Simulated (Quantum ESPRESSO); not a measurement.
# Near-edge structure at the As K edge of SrAs2O6 (P-31m)

What does one-electron theory with a core hole give for the As K edge of SrAs2O6 (P-31m)?

Calculated with Quantum ESPRESSO 7.5; X-ray absorption near-edge structure, plane-wave PAW LDA, one-electron final states by a Lanczos continued fraction.

## Step 1: Set-up

The structure is trigonal, space group P-31m (No. 162). The conventional cell has a = 4.879 Å, b = 4.879 Å, c = 5.451 Å, α = 90.00°, β = 90.00°, γ = 120.00°. Nearest to Sr lie 6 O at 2.52 Å. Nearest to As lie 6 O at 1.84 Å. Nearest to O lie 2 As at 1.84 Å and 1 Sr at 2.52 Å. Farther neighbours and most contacts between anions are not listed.

## Step 2: Ground state of the crystal

The ground state comes first: it tells whether the system has a gap, which decides how the excited electron is treated.

scf.in reads:

```
&control
   calculation='scf', prefix='x', pseudo_dir='../pp', outdir='tmp', tprnfor=.true.
/
&system
   ibrav=0, nat=9, ntyp=4, nbnd=34
   ecutwfc=47, ecutrho=360
   occupations='smearing', smearing='mv', degauss=0.015
/
&electrons
   conv_thr=9.0e-08, electron_maxstep=120
   mixing_beta=0.5
/
ATOMIC_SPECIES
Sr 1.0 Sr.lda-spn-kjpaw.UPF
As3 1.0 As.lda-nx-kjpaw.UPF
As 1.0 As.lda-nx-kjpaw.UPF
O 1.0 O.lda-n-kjpaw.UPF
CELL_PARAMETERS angstrom
  4.87850429 0.00000000 0.00000000
  -2.43925215 4.22490865 0.00000000
  0.00000000 0.00000000 5.45107397
ATOMIC_POSITIONS crystal
Sr   0.00000000 0.00000000 0.00000000
As3  0.66666667 0.33333333 0.50000000
As   0.33333333 0.66666667 0.50000000
O    0.61644588 0.00000000 0.69059964
O    0.38355412 0.00000000 0.30940036
O    0.61644588 0.61644588 0.30940036
O    0.38355412 0.38355412 0.69059964
O    0.00000000 0.38355412 0.30940036
O    0.00000000 0.61644588 0.69059964
K_POINTS automatic
6 6 5 0 0 0
```

Sr.lda-spn-kjpaw.ld1.in reads:

```
&input
   title='Sr', zed=38., rel=1, iswitch=3, dft='PZ',
   config='[Kr] 5s2 5p0 4d-1'
/
&inputp
   file_pseudopw='Sr.lda-spn-kjpaw.UPF', author='',
   lpaw=.true.,
   pseudotype=3,
   lloc=-1,
   rcloc=1.9,
   which_augfun='PSQ',
   rmatch_augfun_nc=.true.,
   nlcc=.true.,
   new_core_ps=.true.,
   rcore=1.2,
   tm=.true.,
   lgipaw_reconstruction=.true., use_paw_as_gipaw=.true.
/
6
4S  1  0  2.00  0.00  1.30  1.50  0.0
5S  2  0  2.00  0.00  1.30  1.50  0.0
4P  2  1  6.00  0.00  1.40  1.60  0.0
5P  3  1  0.00  0.00  1.40  1.60  0.0
4D  3  2  0.00  0.05  1.20  1.70  0.0
4D  3  2  0.00  1.00  1.20  1.70  0.0
```

As.lda-nx-kjpaw.ld1.in reads:

```
&input
   title='As', zed=33., rel=1, iswitch=3, dft='PZ',
   config='[Ar] 4s2 4p3 3d10 4d-1'
/
&inputp
   file_pseudopw='As.lda-nx-kjpaw.UPF', author='',
   lpaw=.true.,
   pseudotype=3,
   lloc=2,
   which_augfun='PSQ',
   rmatch_augfun_nc=.true.,
   nlcc=.true.,
   new_core_ps=.true.,
   rcore=1.5,
   tm=.true.,
   lgipaw_reconstruction=.true., use_paw_as_gipaw=.true.
/
5
4S  1  0  2.00  0.00  1.60  1.80  0.0
4S  1  0  0.00  0.40  1.60  1.80  0.0
4P  2  1  3.00  0.00  1.60  2.00  0.0
4P  2  1  0.00  2.00  1.60  2.00  0.0
4D  3  2  -2.00  0.50  2.00  2.00  0.0
```

O.lda-n-kjpaw.ld1.in reads:

```
&input
   title='O', zed=8., rel=1, iswitch=3, dft='PZ',
   config='[He] 2s2 2p4'
/
&inputp
   file_pseudopw='O.lda-n-kjpaw.UPF', author='',
   lpaw=.true.,
   pseudotype=3,
   lloc=-1,
   rcloc=1.1,
   which_augfun='PSQ',
   rmatch_augfun_nc=.true.,
   nlcc=.true.,
   new_core_ps=.true.,
   rcore=0.7,
   tm=.true.,
   lgipaw_reconstruction=.true., use_paw_as_gipaw=.true.
/
4
2S  1  0  2.00  0.00  1.00  1.30  0.0
2S  1  0  0.00  1.00  1.00  1.30  0.0
2P  2  1  4.00  0.00  0.90  1.35  0.0
2P  2  1  0.00  0.05  0.90  1.35  0.0
```

Started as:

```bash
> OMP_NUM_THREADS=1 mpirun --oversubscribe --bind-to none -np 4 pw.x -nk 4 -in scf.in > scf.out
```

The log of the run:

```text
     [... banner and references ...]
using ibrav=0 with symmetry is DISCOURAGED, use correct ibrav instead

     G-vector sticks info
     --------------------

     Using Slab Decomposition

     bravais-lattice index     =            0
     lattice parameter (alat)  =       9.2190  a.u.
     unit-cell volume          =     758.1981 (a.u.)^3
     number of atoms/cell      =            9
     number of atomic types    =            4
     number of electrons       =        56.00
     number of Kohn-Sham states=           34
     kinetic-energy cutoff     =      47.0000  Ry
     charge density cutoff     =     360.0000  Ry
     scf convergence threshold =      9.0E-08
     mixing beta               =       0.5000
     number of iterations used =            8  plain     mixing
     Exchange-correlation= SLA  PZ   NOGX NOGC
                           (   1   1   0   0   0   0   0)

     celldm(1)=   9.219037  celldm(2)=   0.000000  celldm(3)=   0.000000
     celldm(4)=   0.000000  celldm(5)=   0.000000  celldm(6)=   0.000000

     crystal axes: (cart. coord. in units of alat)
               a(1) = (   1.000000   0.000000   0.000000 )
               a(2) = (  -0.500000   0.866025   0.000000 )
               a(3) = (   0.000000   0.000000   1.117366 )

     reciprocal axes: (cart. coord. in units 2 pi/alat)
               b(1) = (  1.000000  0.577350 -0.000000 )
               b(2) = (  0.000000  1.154701  0.000000 )
               b(3) = (  0.000000 -0.000000  0.894962 )

     PseudoPot. #1 for Sr:     Pseudo is Projector augmented-wave + core cor, Zval = 10.0

     PseudoPot. #2 for As:     Pseudo is Projector augmented-wave + core cor, Zval =  5.0

     PseudoPot. #3 for As:     Pseudo is Projector augmented-wave + core cor, Zval =  5.0

     ../pp/O.lda-n-kjpaw.UPF
     Pseudo is Projector augmented-wave + core cor, Zval =  6.0
     Shape of augmentation charge: PSQ
     Using radial grid of 1095 points,  4 beta functions with:
                l(1) =   0
                l(2) =   0
                l(3) =   1
                l(4) =   1
     Q(r) pseudized with 0 coefficients

     atomic species   valence    mass     pseudopotential
     Sr               10.00     1.00000     Sr( 1.00)
     As3               5.00     1.00000     As( 1.00)
     As                5.00     1.00000     As( 1.00)
     O                 6.00     1.00000     O ( 1.00)

      6 Sym. Ops. (no inversion) found

   Cartesian axes

     site n.     atom                  positions (alat units)
         1        Sr     tau(   1) = (   0.0000000   0.0000000   0.0000000  )
         2        As3    tau(   2) = (   0.5000000   0.2886751   0.5586829  )
         3        As     tau(   3) = (  -0.0000000   0.5773503   0.5586829  )
         4        O      tau(   4) = (   0.6164459   0.0000000   0.7716524  )
         5        O      tau(   5) = (   0.3835541   0.0000000   0.3457134  )
         6        O      tau(   6) = (   0.3082229   0.5338578   0.3457134  )
         7        O      tau(   7) = (   0.1917771   0.3321676   0.7716524  )
         8        O      tau(   8) = (  -0.1917771   0.3321676   0.3457134  )
         9        O      tau(   9) = (  -0.3082229   0.5338578   0.7716524  )

     number of k points=    27  Marzari-Vanderbilt smearing, width (Ry)=  0.0150
                       cart. coord. in units 2pi/alat
        k(    1) = (   0.0000000   0.0000000   0.0000000), wk =   0.0111111
        k(    2) = (   0.0000000   0.0000000   0.1789924), wk =   0.0222222
        k(    3) = (   0.0000000   0.0000000   0.3579848), wk =   0.0222222
        k(    4) = (   0.0000000   0.1924501   0.0000000), wk =   0.0666667
        k(    5) = (   0.0000000   0.1924501   0.1789924), wk =   0.1333333
[...]
k(   25) = (  -0.1666667  -0.4811252   0.3579848), wk =   0.1333333
        k(   26) = (  -0.3333333  -0.5773503   0.1789924), wk =   0.0222222
        k(   27) = (  -0.3333333  -0.5773503   0.3579848), wk =   0.0222222

     Dense  grid:    87453 G-vectors     FFT dimensions: (  60,  60,  64)

     Smooth grid:    33003 G-vectors     FFT dimensions: (  45,  45,  45)

     Initial potential from superposition of free atoms

     starting charge      55.9932, renormalised to      56.0000
     Starting wfcs are   40 randomized atomic wfcs
     Checking if some PAW data can be deallocated...

     per-process dynamical memory:    83.1 Mb

     Self-consistent Calculation

     iteration #  1     ecut=    47.00 Ry     beta= 0.50
     Davidson diagonalization with overlap
     ethr =  1.00E-02,  avg # of iterations =  4.5

     total energy              =    -835.90601683 Ry
     estimated scf accuracy    <       2.53283635 Ry

     iteration #  2     ecut=    47.00 Ry     beta= 0.50
     Davidson diagonalization with overlap
     ethr =  4.52E-03,  avg # of iterations =  4.1

     total energy              =    -836.93954589 Ry
     estimated scf accuracy    <       0.57246464 Ry

     iteration #  3     ecut=    47.00 Ry     beta= 0.50
     Davidson diagonalization with overlap
     ethr =  1.02E-03,  avg # of iterations =  4.9

     total energy              =    -836.97650609 Ry
     estimated scf accuracy    <       0.07856891 Ry

     iteration #  4     ecut=    47.00 Ry     beta= 0.50
     Davidson diagonalization with overlap
     ethr =  1.40E-04,  avg # of iterations = 13.2

     total energy              =    -837.03284763 Ry
     estimated scf accuracy    <       0.14965614 Ry

     iteration #  5     ecut=    47.00 Ry     beta= 0.50
     Davidson diagonalization with overlap
     ethr =  1.40E-04,  avg # of iterations =  4.0

     total energy              =    -837.03651657 Ry
     estimated scf accuracy    <       0.01795338 Ry

[...]
total energy              =    -837.05539387 Ry
[...]
iteration # 16     ecut=    47.00 Ry     beta= 0.50
     Davidson diagonalization with overlap
     ethr =  6.38E-10,  avg # of iterations =  3.3

     total energy              =    -837.05539392 Ry
     estimated scf accuracy    <       0.00000021 Ry

     iteration # 17     ecut=    47.00 Ry     beta= 0.50
     Davidson diagonalization with overlap
     ethr =  3.83E-10,  avg # of iterations =  1.9

     total energy              =    -837.05539387 Ry
     estimated scf accuracy    <       0.00000014 Ry

     iteration # 18     ecut=    47.00 Ry     beta= 0.50
     Davidson diagonalization with overlap
     ethr =  2.58E-10,  avg # of iterations =  3.4

     End of self-consistent calculation

          k = 0.0000 0.0000 0.0000 (  4085 PWs)   bands (ev):

   -25.9589 -15.2304 -11.9784 -11.9346 -11.9346 -10.5892 -10.5892  -7.9298
    -7.9298  -7.8229  -6.2239  -1.3958  -0.9595   0.1600   0.1600   0.5530
     0.5530   3.4720   3.5802   3.5802   4.2735   4.8056   4.8056   4.8490
     4.9020   4.9020   5.0451   5.0451   8.8911  10.4969  13.0377  13.4922
    13.7629  13.7629

     [... bands of 26 further k-points ...]

     the Fermi energy is     6.9377 ev

!    total energy              =    -837.05539388 Ry
     total all-electron energy =    -16281.533712 Ry
     estimated scf accuracy    <       0.00000001 Ry
     smearing contrib. (-TS)   =       0.00000000 Ry
     internal energy E=F+TS    =    -837.05539388 Ry

     The total energy is F=E-TS. E is the sum of the following terms:
     one-electron contribution =     -82.57913306 Ry
     hartree contribution      =      76.81265153 Ry
     xc contribution           =     -85.95995610 Ry
     ewald contribution        =    -208.87080588 Ry
     one-center paw contrib.   =    -536.45815037 Ry

     convergence has been achieved in  18 iterations

     Forces acting on atoms (cartesian axes, Ry/au):

     atom    1 type  1   force =     0.00000000    0.00000000    0.00000000
     atom    2 type  2   force =     0.00000000    0.00000000    0.00000000
     atom    3 type  3   force =     0.00000000    0.00000000    0.00000000
     atom    4 type  4   force =     0.01492738    0.00000009    0.02429077
     atom    5 type  4   force =    -0.01492738    0.00000009   -0.02429077
     atom    6 type  4   force =     0.00746377    0.01292745   -0.02429077
     atom    7 type  4   force =    -0.00746361   -0.01292754    0.02429077
     atom    8 type  4   force =     0.00746361   -0.01292754   -0.02429077
     atom    9 type  4   force =    -0.00746377    0.01292745    0.02429077

     Total force =     0.069837     Total SCF correction =     0.000206

     XML data file, charge density, pseudopotentials, collected wavefunctions

=------------------------------------------------------------------------------=
   JOB DONE.
=------------------------------------------------------------------------------=
```

Run time: 57 s. Hardware: 4 MPI ranks of Intel Xeon Platinum 8488C (Sapphire Rapids), shared host; peak memory 0.2 GiB; 3.7 min of CPU time.

Absorbing atoms carry a label of their own (element plus a letter or digit), as the spectrum program needs them as separate species.

The mesh shows a gap of 3.53 eV, so the hole is first treated in a charged cell, without the excited electron.

## Step 3: Spectrum without a core hole, As atom 2

This cheap baseline ignores the attraction of the hole: it shows the absorber's empty states as they are in the ground state.

The absorber has 6 O at 1.84 Å (distorted octahedral, site symmetry 32).

xspectra.in reads:

```
&input_xspectra
   calculation='xanes_dipole', edge='K'
   prefix='x', outdir='tmp', xiabs=2, xe0=7.1269
   xonly_plot=.false., x_save_file='xanes.sav'
   xniter=3000, xcheck_conv=20, xerror=0.005
   xcoordcrys=.false., xepsilon(1)=1, xepsilon(2)=0, xepsilon(3)=0
/
&plot
   xnepoint=501, xemin=-10, xemax=70, terminator=.true., cut_occ_states=.true.
   xgamma=0.4
/
&pseudos
   filecore='../As.wfc'
/
&cut_occ
   cut_desmooth=0.1, cut_stepl=0.05, cut_stepu=0.05, cut_ierror=1e-5
/
4 4 4 0 0 0
```

Started as:

```bash
> OMP_NUM_THREADS=1 mpirun --oversubscribe --bind-to none -np 4 xspectra.x -nk 4 -in xspectra.in > xspectra.out
```

The log of the run:

```text
     [... banner and references ...]
Reading input_file

     calculation: xanes_dipole

     xepsilon  [cartesian coordinates]:   1.000000   0.000000   0.000000

     xonly_plot: FALSE
        => complete calculation: Lanczos + spectrum plot

     filecore (core-wavefunction file): ../As.wfc

     main plot parameters:
        cut_occ_states: TRUE
        gamma_mode:  constant
        -> using xgamma [eV]:  0.40
        xemin [eV]: -10.00
        xemax [eV]:  70.00
        xnepoint:  501
        xe0 [eV]:   7.126900 (energy zero read in input file)

[...]
x_save_file name:
     ->  xanes.sav
     x_save_file version:  2

     ... End STEP 1 ...

     ... Begin STEP 2 ...

     The spectrum is calculated using the following parameters:
        xe0 [eV]:    7.1269
        the occupied states are elimintate from the spectrum
        xemin [eV]: -10.00
        xemax [eV]:  70.00
        xnepoint:  501
        constant broadening parameter [eV]:    0.400
        Core level energy [eV]: -0.1187E+05
         (from electron binding energy of neutral atoms in X-ray data booklet)

     Cross-section successfully written in xanes.dat

     ... End STEP 2 ...

                                END JOB XSpectra
```

Run time: 57 s. Hardware: 4 MPI ranks; peak memory 0.15 GiB.

The core hole lives too briefly for so narrow a line (tabulated full width 2.1 eV). The run keeps xgamma small, and the tables are broadened afterwards: Lorentzian half width 1.07 eV up to 4 eV, rising linearly to 1.75 eV at 25 eV (not a setting of the program: the run's 0.4 eV curve was folded afterwards with a further Lorentzian).

The As K spectrum, As atom 2, no core hole (energy from the lowest empty level; intensity scaled to a mean of 1 over the first 20 eV; folded afterwards to Lorentzian half width 1.07 eV up to 4 eV, rising linearly to 1.75 eV at 25 eV; the points at xe0, where the cut of filled states can leave a spike, are interpolated; polarised curves are means over the symmetry-equivalent atoms):

| E (eV) | isotropic | ε ⊥ c | ε ∥ c |
| --- | --- | --- | --- |
| -2.0 | 0.10 | 0.09 | 0.10 |
| -1.5 | 0.11 | 0.11 | 0.11 |
| -1.0 | 0.12 | 0.12 | 0.12 |
| -0.5 | 0.14 | 0.14 | 0.14 |
| 0.0 | 0.16 | 0.16 | 0.16 |
| 0.5 | 0.18 | 0.18 | 0.19 |
| 1.0 | 0.22 | 0.22 | 0.22 |
| 1.5 | 0.27 | 0.26 | 0.27 |
| 2.0 | 0.33 | 0.33 | 0.34 |
| 2.5 | 0.43 | 0.42 | 0.45 |
| 3.0 | 0.58 | 0.56 | 0.61 |
| 3.5 | 0.80 | 0.78 | 0.86 |
| 4.0 | 1.09 | 1.03 | 1.21 |
| 4.5 | 1.38 | 1.27 | 1.60 |
| 5.0 | 1.63 | 1.51 | 1.87 |
| 5.5 | 1.85 | 1.80 | 1.94 |
| 6.0 | 2.10 | 2.18 | 1.94 |
| 6.5 | 2.38 | 2.58 | 1.98 |
| 7.0 | 2.56 | 2.81 | 2.07 |
| 7.5 | 2.55 | 2.75 | 2.15 |
| 8.0 | 2.42 | 2.51 | 2.25 |
| 8.5 | 2.24 | 2.17 | 2.37 |
| 9.0 | 1.98 | 1.79 | 2.37 |
| 9.5 | 1.66 | 1.44 | 2.09 |
| 10.0 | 1.35 | 1.19 | 1.67 |
| 10.5 | 1.11 | 1.03 | 1.29 |
| 11.0 | 0.95 | 0.92 | 1.01 |
| 11.5 | 0.83 | 0.85 | 0.81 |
| 12.0 | 0.75 | 0.79 | 0.68 |
| 12.5 | 0.69 | 0.74 | 0.60 |
| 13.0 | 0.64 | 0.69 | 0.54 |
| 13.5 | 0.61 | 0.66 | 0.51 |
| 14.0 | 0.59 | 0.65 | 0.48 |
| 14.5 | 0.59 | 0.65 | 0.48 |
| 15.0 | 0.58 | 0.63 | 0.48 |
| 15.5 | 0.56 | 0.59 | 0.50 |
| 16.0 | 0.53 | 0.55 | 0.51 |
| 16.5 | 0.51 | 0.51 | 0.52 |
| 17.0 | 0.49 | 0.48 | 0.51 |
| 17.5 | 0.47 | 0.46 | 0.50 |
| 18.0 | 0.46 | 0.44 | 0.49 |
| 18.5 | 0.45 | 0.43 | 0.47 |
| 19.0 | 0.44 | 0.42 | 0.46 |
| 19.5 | 0.43 | 0.42 | 0.45 |
| 20.0 | 0.42 | 0.41 | 0.45 |
| 20.5 | 0.42 | 0.40 | 0.45 |
| 21.0 | 0.41 | 0.39 | 0.45 |
| 21.5 | 0.41 | 0.39 | 0.44 |
| 22.0 | 0.41 | 0.40 | 0.44 |
| 22.5 | 0.42 | 0.41 | 0.44 |
| 23.0 | 0.43 | 0.42 | 0.44 |
| 23.5 | 0.44 | 0.44 | 0.44 |
| 24.0 | 0.44 | 0.45 | 0.44 |
| 24.5 | 0.45 | 0.46 | 0.43 |
| 25.0 | 0.46 | 0.48 | 0.43 |
| 25.5 | 0.47 | 0.50 | 0.43 |
| 26.0 | 0.50 | 0.52 | 0.44 |
| 26.5 | 0.53 | 0.56 | 0.46 |
| 27.0 | 0.56 | 0.60 | 0.49 |
| 27.5 | 0.60 | 0.63 | 0.53 |
| 28.0 | 0.62 | 0.65 | 0.56 |
| 28.5 | 0.64 | 0.66 | 0.59 |
| 29.0 | 0.64 | 0.66 | 0.60 |
| 29.5 | 0.62 | 0.64 | 0.59 |
| 30.0 | 0.59 | 0.60 | 0.57 |
| 30.5 | 0.56 | 0.56 | 0.54 |
| 31.0 | 0.52 | 0.53 | 0.51 |
| 31.5 | 0.49 | 0.49 | 0.48 |
| 32.0 | 0.46 | 0.46 | 0.46 |

Main maxima below 30 eV (height): 7.3 eV (2.58) and 28.7 eV (0.64). A K edge sees empty p states on the absorber.

## Step 4: Reference energy of the cell

The photon energy needs a difference of total energies, so the cell and mesh of the coming hole run are first run without a hole.

Changes to scf.in since step 2:

```diff
@@ -4,5 +4,5 @@
 &system
-   ibrav=0, nat=9, ntyp=4, nbnd=34
+   ibrav=0, nat=9, ntyp=3, nbnd=32
    ecutwfc=47, ecutrho=360
-   occupations='smearing', smearing='mv', degauss=0.015
+   occupations='fixed'
 /
@@ -14,3 +14,2 @@
 Sr 1.0 Sr.lda-spn-kjpaw.UPF
-As3 1.0 As.lda-nx-kjpaw.UPF
 As 1.0 As.lda-nx-kjpaw.UPF
@@ -23,3 +22,3 @@
 Sr   0.00000000 0.00000000 0.00000000
-As3  0.66666667 0.33333333 0.50000000
+As   0.66666667 0.33333333 0.50000000
 As   0.33333333 0.66666667 0.50000000
@@ -32,2 +31,2 @@
 K_POINTS automatic
-6 6 5 0 0 0
+4 4 4 0 0 0
```

Started as:

```bash
> OMP_NUM_THREADS=1 mpirun --oversubscribe --bind-to none -np 4 pw.x -nk 4 -in scf.in > scf.out
```

The log of the run:

```text
     [... banner and references ...]
[banner, memory and clock lines left out]
using ibrav=0 with symmetry is DISCOURAGED, use correct ibrav instead

     G-vector sticks info

     bravais-lattice index     =            0
     lattice parameter (alat)  =       9.2190  a.u.
     unit-cell volume          =     758.1981 (a.u.)^3
     number of atoms/cell      =            9
     number of atomic types    =            3
     number of electrons       =        56.00
[...]
Forces acting on atoms (cartesian axes, Ry/au):

     atom    1 type  1   force =    -0.00000000   -0.00000000    0.00000000
     atom    2 type  2   force =     0.00000000    0.00000000    0.00000000
     atom    3 type  2   force =    -0.00000000   -0.00000000    0.00000000
[...]
atom    8 type  3   force =     0.00745807   -0.01291775   -0.02426875
     atom    9 type  3   force =    -0.00745807    0.01291775    0.02426875

     Total force =     0.069777     Total SCF correction =     0.000289

     XML data file, charge density, pseudopotentials, collected wavefunctions
[key lines of the parts left out:]
!    total energy              =    -837.05536324 Ry
convergence has been achieved in  14 iterations
```

It took 24 s on 4 MPI ranks; peak memory 0.18 GiB.

Reference energy: -221521.551 eV with the cores included.

(Part 1 of 4 ends here.)

[Banner, clock and machine lines of the logs are left out without a mark of their own.]

[Logs are printed without paths, hosts, clocks, repeated set-up lines and the standing remarks that a program may print on its own settings, such as how far it seeks lower states.]

[Hosts, paths, dates, database ids (printed as entryN), source tags and the programs' standing remarks are cut or masked in the printed files.]

[Lists of maxima count a maximum above −3 eV only where it reaches 4 % of the highest in the window and stands out from its surroundings by 2 % of it (1.5 % where it reaches 55 %); shoulders and weaker maxima are passed over, and of the rest the first, up to two pre-edge ones and the few strongest are named.]
